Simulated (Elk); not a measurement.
# Cost against accuracy in the optics of BaO, part 2 of 2

Aim: to see which settings the spectrum of BaO depends on, and what each costs. The cell comes from an older database entry, whose edges can differ from later determinations, mostly by under a per cent.

Elk 11.2.3 (patched build); DFT, LDA, all-electron APW+lo, Dirac cores, scalar-relativistic bands, independent-particle optical response without local fields.

So far. Step 8 (Ground state with TB-mBJ): With TB-mBJ the gap on the mesh is 3.05 eV, against 1.81 eV in the first ground state. Step 9 (Functional TB-mBJ): ε∞ goes from 4.46 to 3.63 and the main peak goes from 7.85 to 8.18 eV, at 3.8 times the base run's time with the bands' step included (this step alone took 1.7 s, against 1.4 s).

The database entry behind the starting cell differs from later determinations by our own check (about 0.7 % short), so it need not match the best structure at ambient conditions.

**10. RPA with local fields, TB-mBJ**

This step: DFT, mBJ, all-electron APW+lo, Dirac cores, scalar-relativistic bands, RPA, optical limit (Elk 11.2.3 (patched build)).

Input file elk.in:

```
tasks
  320

fxctype
  1

gmaxrf
  2.0

optcomp
  1 1

xctype
  100 208 12

metagga
  .true.

nempty
  12

lorbcnd
  .true.

rgkmax
  7.0

swidth
  0.0055124

wplot
  400 100 0
  0.0 0.58799

sppath
  './'

avec
  0.000000000000 5.196746842721 5.196746842721
  5.196746842721 0.000000000000 5.196746842721
  5.196746842721 5.196746842721 0.000000000000

atoms
  2
  'Ba.in'
  1
  0.000000000000 0.000000000000 0.000000000000   0.000 0.000 0.000
  'O.in'
  1
  0.500000000000 0.500000000000 0.500000000000   0.000 0.000 0.000

ngridk
  10 10 10
```

The run is started by

```console
$ OMP_NUM_THREADS=4 elk
```

Numbers of over 12 decimals in the logs are rounded to 6 here.

What it wrote:

```text
┌─────────────────────────────────┐
│ Elk code version 11.2.3 started │
└─────────────────────────────────┘

Info(readinput): parameters set by metagga option
 lmaxi : 2
 gmaxvr :    16.00000000
 nrmtscf :    3.000000000
 msmgmt : 4
 epspot :    1000000.000
 epsengy :   0.1000000000E-05
 rminall :   0.1000000000E-04

┌────────────────────┐
│ Current task : 320 │
└────────────────────┘

Info(tddftlr):
 Dielectric tensor written to EPSILON_TDDFT_ij.OUT
 Inverse written to EPSINV_TDDFT_ij.OUT
 Macroscopic part written to EPSM_TDDFT_ij.OUT
 for components
  i = 1, j = 1

 Faraday angle parameters Δδ and Δβ written to FARADAY.OUT
 MOKE Kerr angle written to KERR_TDDFT.OUT
 Magnetic linear dichroism (MLD) spectrum written to MLD.OUT

 Note that the q-vector is zero and therefore the head of the
 tensor is a 3 × 3 matrix and the wings are 3 × ngrf matrices

┌──────────────────┐
│ Elk code stopped │
└──────────────────┘
```

Wall time 3 min (4 threads of Arm Neoverse V1, shared host); peak memory 0.11 GiB; 12 min of CPU time.

Numbers from this step:

```
electronic dielectric constant ε∞, mean over x, y and z (by symmetry where fewer were run) : 3.269
main peak of Im epsilon, first axis                                                        : 8.198 eV
centre of weight of the strongest loss peak in the window                                  : 11.88 eV
```

TB-mBJ gaps from this build of Elk lie 0.1 to 0.25 eV off published all-electron values in test cases.

The runs together. Im ε against photon energy; read off at these points:

```tsv
photon energy (eV)	functional TB-mBJ	RPA with local fields, TB-mBJ
0.00	0	-
0.50	0.00551	0.00493
1.00	0.0115	0.0103
1.50	0.0185	0.0166
2.00	0.0279	0.0249
2.50	0.0426	0.0382
3.00	0.0789	0.0707
3.50	0.288	0.257
4.00	0.565	0.504
4.50	0.566	0.495
5.00	0.634	0.563
5.50	0.987	0.884
6.00	1.29	1.13
6.50	1.84	1.66
7.00	3.74	3.39
7.50	5.66	5.26
8.00	5.84	5.33
8.20	7.02	6.54
8.50	5.05	4.81
9.00	4.09	3.72
9.50	3.05	2.92
10.00	2.23	2.17
10.50	1.51	1.45
11.00	1.54	1.40
11.50	1.29	1.21
12.00	0.887	0.933
12.50	0.685	0.852
13.00	0.420	0.630
13.50	0.314	0.285
14.00	0.469	0.357
14.50	1.48	0.794
15.00	2.27	1.04
15.50	2.60	1.12
```

Against “functional TB-mBJ”: ε∞ goes from 3.63 to 3.27, the main peak goes from 8.18 to 8.20 eV and the centre of weight of the strongest loss peak goes from 11.2 to 11.9 eV, at 6.2 times that run's time with the bands' step included (this step alone took 3 min, against 1.7 s).

**11. Bootstrap kernel, TB-mBJ**

A long-range kernel whose strength is iterated with ε.

This step: DFT, mBJ, all-electron APW+lo, Dirac cores, scalar-relativistic bands, linear-response TDDFT with the bootstrap kernel, optical limit (Elk 11.2.3 (patched build)).

elk.in, as its differences from that of step 10:

```diff
@@ -4,3 +4,3 @@
 fxctype
-  1
+  210
```

The run is started by

```console
$ OMP_NUM_THREADS=4 elk
```

What it wrote:

```text
┌─────────────────────────────────┐
│ Elk code version 11.2.3 started │
└─────────────────────────────────┘

Info(readinput): parameters set by metagga option
 lmaxi : 2
 gmaxvr :    16.00000000
 nrmtscf :    3.000000000
 msmgmt : 4
 epspot :    1000000.000
 epsengy :   0.1000000000E-05
 rminall :   0.1000000000E-04

┌────────────────────┐
│ Current task : 320 │
└────────────────────┘
Info(tddftlr): done 10 bootstrap iterations
 head of matrix v⁻¹⸍² f_xc v⁻¹⸍² :   0.2177252661
  multiplied by -4π gives α :   -2.736016386

Info(tddftlr):
 Dielectric tensor written to EPSILON_TDDFT_ij.OUT
 Inverse written to EPSINV_TDDFT_ij.OUT
 Macroscopic part written to EPSM_TDDFT_ij.OUT
 for components
  i = 1, j = 1

 Faraday angle parameters Δδ and Δβ written to FARADAY.OUT
 MOKE Kerr angle written to KERR_TDDFT.OUT
 Magnetic linear dichroism (MLD) spectrum written to MLD.OUT

 Note that the q-vector is zero and therefore the head of the
 tensor is a 3 × 3 matrix and the wings are 3 × ngrf matrices

┌──────────────────┐
│ Elk code stopped │
└──────────────────┘
```

Wall time 3.1 min (4 threads); peak memory 0.11 GiB.

Read-outs, printed or worked out from the files:

| Property | Result |
| --- | --- |
| electronic dielectric constant ε∞, mean over x, y and z (by symmetry where fewer were run) | 3.827 |
| main peak of Im epsilon, first axis | 7.055 eV |
| centre of weight of the strongest loss peak in the window | 11.57 eV |

TB-mBJ gaps from this build of Elk lie 0.1 to 0.25 eV off published all-electron values in test cases.

The runs together. Table of Im ε by photon energy; read off at these points:

```tsv
photon energy (eV)	RPA with local fields, TB-mBJ	bootstrap kernel, TB-mBJ
0.50	0.00493	0.00771
1.00	0.0103	0.0162
1.50	0.0166	0.0264
2.00	0.0249	0.0404
2.50	0.0382	0.0633
3.00	0.0707	0.123
3.50	0.257	0.473
4.00	0.504	0.933
4.50	0.495	0.937
5.00	0.563	1.09
5.50	0.884	1.76
6.00	1.13	2.63
6.50	1.66	4.07
7.00	3.39	8.35
7.50	5.26	7.06
8.00	5.33	5.96
8.20	6.54	5.33
8.50	4.81	3.47
9.00	3.72	3.08
9.50	2.92	2.06
10.00	2.17	1.62
10.50	1.45	1.18
11.00	1.40	1.24
11.50	1.21	1.06
12.00	0.933	0.825
12.50	0.852	0.773
13.00	0.630	0.531
13.50	0.285	0.278
14.00	0.357	0.382
14.50	0.794	0.923
15.00	1.04	1.17
15.50	1.12	1.22
```

Against “RPA with local fields, TB-mBJ”: ε∞ goes from 3.27 to 3.83, the main peak, at 8.20 eV before, now lies at 7.05 eV and the centre of weight of the strongest loss peak goes from 11.9 to 11.6 eV, at about the same cost with the bands' step included (this step alone took 3.1 min, against 3 min).

**12. Ground state with TB-mBJ and spin-orbit coupling**

This step: DFT, mBJ, all-electron APW+lo, Dirac cores, scalar-relativistic bands with second-variational spin-orbit coupling, ground state (Elk 11.2.3 (patched build)).

elk.in, as its differences from that of step 11:

```diff
@@ -1,12 +1,4 @@
 tasks
-  320
-
-fxctype
-  210
-
-gmaxrf
-  2.0
-
-optcomp
-  1 1
+  1
+  120
 
@@ -27,8 +19,16 @@
 
+spinorb
+  .true.
+
+cmagz
+  .true.
+
 swidth
-  0.0055124
+  0.0018375
 
-wplot
-  400 100 0
-  0.0 0.58799
+maxscl
+  100
+
+epsengy
+  1e-05
```

The run is started by

```console
$ OMP_NUM_THREADS=4 elk
```

What it wrote:

```text
  species : 2 (O)
   atom 1                    :   0.3021969489E-24
 total in muffin-tins        :  -0.1730385746E-23
 total moment                :  -0.1340232249E-23

Tran-Blaha '09 constant c :    1.352726392

RMS change in Kohn-Sham potential (target) :   0.8408264314     (   1000000.000    )
Absolute change in total energy (target)   :   0.6191151751E-03 (  0.1000000000E-04)

[... 13 loops left out ...]

┌──────────────────┐
│ Loop number : 16 │
└──────────────────┘

Energies :
 Fermi                       :     0.298028
[...]
total in muffin-tins        :    61.56592161
 total calculated charge     :    64.00003200
 total charge                :    64.00000000
 error                       :   0.3199803493E-04

Moments :
 interstitial                :   0.3200967184E-22
 muffin-tins
  species : 1 (Ba)
   atom 1                    :   0.2738974008E-23
  species : 2 (O)
   atom 1                    :  -0.2370288776E-24
 total in muffin-tins        :   0.2501945131E-23
 total moment                :   0.3451161697E-22

Tran-Blaha '09 constant c :    1.352524779

┌──────────────────────────────┐
│ Self-consistent loop stopped │
└──────────────────────────────┘

Wrote STATE.OUT
[key lines of the parts left out:]
total energy                :     -8007.4222832434
```

Wall time 2.7 min (4 threads); peak memory 0.5 GiB; 9.8 min of CPU time.

Read-outs, printed or worked out from the files:

```
Fermi energy           : 8.110 eV
gap on the k-mesh      : 3.007 eV
direct gap on the mesh : 3.007 eV
total moment           : 3.45e-23 μB
```

With TB-mBJ and spin-orbit coupling the gap on the mesh is 3.01 eV, against 1.81 eV in the first ground state.

**13. Spin-orbit coupling, TB-mBJ**

Spin-orbit coupling splits p, d and f bands, most on heavy atoms, and doubles the states to solve for.

This step: DFT, mBJ, all-electron APW+lo, Dirac cores, scalar-relativistic bands with second-variational spin-orbit coupling, independent-particle optical response without local fields (Elk 11.2.3 (patched build)).

elk.in, as its differences from that of step 12:

```diff
@@ -1,4 +1,6 @@
 tasks
-  1
-  120
+  121
+
+optcomp
+  1 1
 
@@ -26,9 +28,7 @@
 swidth
-  0.0018375
+  0.0055124
 
-maxscl
-  100
-
-epsengy
-  1e-05
+wplot
+  400 100 0
+  0.0 0.58799
```

The run is started by

```console
$ OMP_NUM_THREADS=4 elk
```

What it wrote:

```text
┌─────────────────────────────────┐
│ Elk code version 11.2.3 started │
└─────────────────────────────────┘

Info(readinput): parameters set by metagga option
 lmaxi : 2
 gmaxvr :    16.00000000
 nrmtscf :    3.000000000
 msmgmt : 4
 epspot :    1000000.000
 epsengy :   0.1000000000E-05
 rminall :   0.1000000000E-04

┌────────────────────┐
│ Current task : 121 │
└────────────────────┘

Warning(chksvso): spin-orbit splittings by the second variation are low [figures from our tests cut]: local-orbitals by j (lorbdm 7 and 8, zora) mend levels alone

Info(dielectric):
 dielectric tensor written to EPSILON_ij.OUT
 optical conductivity written to SIGMA_ij.OUT
 for components
  i = 1, j = 1

┌──────────────────┐
│ Elk code stopped │
└──────────────────┘
```

Run time: 5.2 s. Hardware: 4 threads; peak memory 0.05 GiB.

This step gave:

```
electronic dielectric constant ε∞, mean over x, y and z (by symmetry where fewer were run) : 3.638
main peak of Im epsilon, first axis                                                        : 8.195 eV
centre of weight of the strongest loss peak in the window                                  : 11.15 eV
```

TB-mBJ gaps from this build of Elk lie 0.1 to 0.25 eV off published all-electron values in test cases.

The runs together. Table of Im ε by photon energy; read off at these points:

```tsv
photon energy (eV)	functional TB-mBJ	spin-orbit coupling, TB-mBJ
0.00	0	0
0.50	0.00551	0.00555
1.00	0.0115	0.0116
1.50	0.0185	0.0187
2.00	0.0279	0.0281
2.50	0.0426	0.0431
3.00	0.0789	0.0817
3.50	0.288	0.290
4.00	0.565	0.558
4.50	0.566	0.585
5.00	0.634	0.645
5.50	0.987	0.981
6.00	1.29	1.32
6.50	1.84	1.87
7.00	3.74	3.79
7.50	5.66	5.53
8.00	5.84	5.92
8.20	7.02	6.98
8.50	5.05	5.04
9.00	4.09	4.15
9.50	3.05	3.06
10.00	2.23	2.18
10.50	1.51	1.54
11.00	1.54	1.53
11.50	1.29	1.28
12.00	0.887	0.881
12.50	0.685	0.695
13.00	0.420	0.443
13.50	0.314	0.395
14.00	0.469	1.00
14.50	1.48	1.89
15.00	2.27	2.14
15.50	2.60	2.31
```

Against “functional TB-mBJ”: ε∞ goes from 3.63 to 3.64, the main peak hardly moves (8.182 to 8.195 eV) and the centre of weight of the strongest loss peak goes from 11.2 to 11.1 eV, at 4.8 times that run's time with the bands' step included (this step alone took 5.2 s, against 1.7 s).

**14. Cost and result**

Times include the step that made the bands; memory is that of the last step alone.

Times are for 4 threads of Arm Neoverse V1, shared host. The runs compared:

```tsv
no.	run	electronic dielectric constant ε∞, mean over x, y and z (by symmetry where fewer were run)	main peak of Im epsilon, first axis (eV)	time	memory (GiB)
1	independent particles	4.464	7.853	9.1 s	0.04
2	RPA with local fields	4.062	7.854	1.9 min	0.06
3	bootstrap kernel	4.682	7.444	1.9 min	0.06
4	functional PBE	4.291	7.896	13 s	0.04
5	functional TB-mBJ	3.627	8.182	34 s	0.05
6	RPA with local fields, TB-mBJ	3.269	8.198	3.6 min	0.11
7	bootstrap kernel, TB-mBJ	3.827	7.055	3.6 min	0.11
8	spin-orbit coupling, TB-mBJ	3.638	8.195	2.8 min	0.05
```

**15. Summary of results**

- electronic dielectric constant ε∞, mean over x, y and z (by symmetry where fewer were run) (independent particles): 4.46
- main peak of Im epsilon, first axis: 7.85 eV

In words: ε∞ moves most in “RPA with local fields, TB-mBJ” (-27 %), “functional TB-mBJ” (-19 %) and “bootstrap kernel, TB-mBJ, local fields included” (-14 %). It changes by under 1 % in “spin-orbit coupling, TB-mBJ, against functional TB-mBJ”. On the mesh the gap is 1.81 eV and the least direct gap 1.81 eV. With PBE the gap on the mesh is 1.99 eV, against 1.81 eV in the first ground state. With TB-mBJ the gap on the mesh is 3.05 eV, against 1.81 eV in the first ground state. With TB-mBJ and spin-orbit coupling the gap on the mesh is 3.01 eV, against 1.81 eV in the first ground state. Across the runs of step 14 the electronic dielectric constant ε∞, mean over x, y and z (by symmetry where fewer were run) runs from 3.27 (RPA with local fields, TB-mBJ) to 4.68 (bootstrap kernel), while the wall time spans a factor of 24. In the base spectrum excitons and phonon-assisted transitions are missing, and so are local fields; LDA gaps are as a rule too small, which pulls the onset down and ε∞ up. Long-range and bootstrap kernels model the attraction of electron and hole only roughly. Spin-orbit coupling is left out of the base run although heavy atoms are present. The sum runs over mesh points, so small or evenly spaced maxima can still be ripples of the mesh.

[Machine, clock and banner lines and Python warnings are left out of the logs.]

[Logs are printed without paths, hosts, clocks, repeated set-up lines and the standing remarks that a program may print on its own settings, such as how far it seeks lower states.]

[Hosts, paths, dates, database ids (printed as entryN), source tags and the programs' standing remarks are cut or masked in the printed files.]
